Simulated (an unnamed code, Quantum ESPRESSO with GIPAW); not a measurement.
# BaYF5: reducing one 19F shielding tensor by hand

A GIPAW calculation (PBE, plane-wave PAW, Quantum ESPRESSO with GIPAW in a patched development version; no macroscopic shape term) gives this shielding tensor, in ppm and Cartesian axes, for one F site of BaYF5 (atom 3; bound to Ba4; site symmetry 4/mmm):

```
    208.17        0.00        0.00
      0.00      208.17        0.00
      0.00        0.00       38.59
```

The cell is the P4/mmm form of a database entry, atoms relaxed, static and at 0 K, with no spin-orbit coupling beside its heavy atoms.

Shifts follow from reference lines fitted to measured solids with this functional and these files. 19F: δ = (115.5 − σ) / 1.179, zero at CFCl3, fitted to 7 measured values, from BaF2, CdF2, KF, LiF, MgF2, NaF and ZnF2, with a scatter of 6.5 ppm r.m.s. (CaF2 fall off this line, as semilocal functionals put their cations' empty d or f shells too low, and are left out), on σ without the shape term. Kinds of site that fitted badly were split off after the misses were seen, so the scatter is that of the points kept.

**Task.** Find the isotropic shielding, the principal values, span and skew, and the reduced anisotropy and asymmetry, and turn them into shifts.

1. The isotropic value is a third of the trace: (208.17 + 208.17 + 38.59) / 3 = 151.6 ppm.

2. Line positions depend to first order on the symmetric part alone, (σ + σᵀ)/2, which here differs from the tensor by rounding at most. Less the isotropic value it is

```
     56.53        0.00        0.00
      0.00       56.53        0.00
      0.00        0.00     -113.05
```

3. For this traceless matrix D, let p = tr(D²)/6 = 3195 and q = det(D)/2 = -180618. With φ = arccos(q / p^(3/2)) / 3 = 60.00°, the eigenvalues are 2√p cos(φ + 120°·m): 56.5, 56.5 and -113.1. So σ11 = 38.6, σ22 = 208.2 and σ33 = 208.2 ppm.

4. Span Ω = σ33 − σ11 = 169.6 ppm. Skew κ = 3(σ_iso − σ22)/Ω = -1.00.

5. In the Haeberlen order, zz is the value farthest from σ_iso (38.6), yy the nearest (208.2). The reduced anisotropy is σ_zz − σ_iso = -113.1 ppm and η = (σ_yy − σ_xx)/(σ_zz − σ_iso) = 0.00. η = 0 and κ = ±1 follow from the axis through the site.

6. On the shift scale δ = (115.5 − σ) / 1.179: δ_iso = -30.7 ppm, δ11 = 65.2, δ22 = -78.6, δ33 = -78.6 ppm. From the shielding alone, a static powder pattern of a rigid site has its edges at δ11 and δ33 and its peak at δ22; dipolar couplings among these abundant spins would blur it. The line's scatter, 6.5 ppm, is the least error to expect on δ_iso. The slope was fitted to isotropic values, so its use on principal values is an assumption.

Measured cost of this study's runs, whether or not they are used above (PBE, BaYF5, 7 atoms, k-mesh 4×4×2, cutoff 55 Ry), all on 4 MPI ranks of Arm Neoverse V1, shared host:

| program | run | wall time |
| --- | --- | --- |
| Quantum ESPRESSO's pw.x | SCF | 17 s |
| Quantum ESPRESSO's gipaw.x | NMR shieldings | 65 s |

Each time is that of one step. Some steps read the files of earlier runs, which need not all be listed here.

[Banner, clock, file and message-heading lines were taken out of the pw.x and gipaw.x logs.]

[Logs are printed without paths, hosts, clocks, repeated set-up lines and the standing remarks that a program may print on its own settings, such as how far it seeks lower states.]

[Hosts, paths, dates, database ids (printed as entryN), source tags and the programs' standing remarks are cut or masked in the printed files.]

[This study's Quantum ESPRESSO runs used a patched development version (8.0dev).]
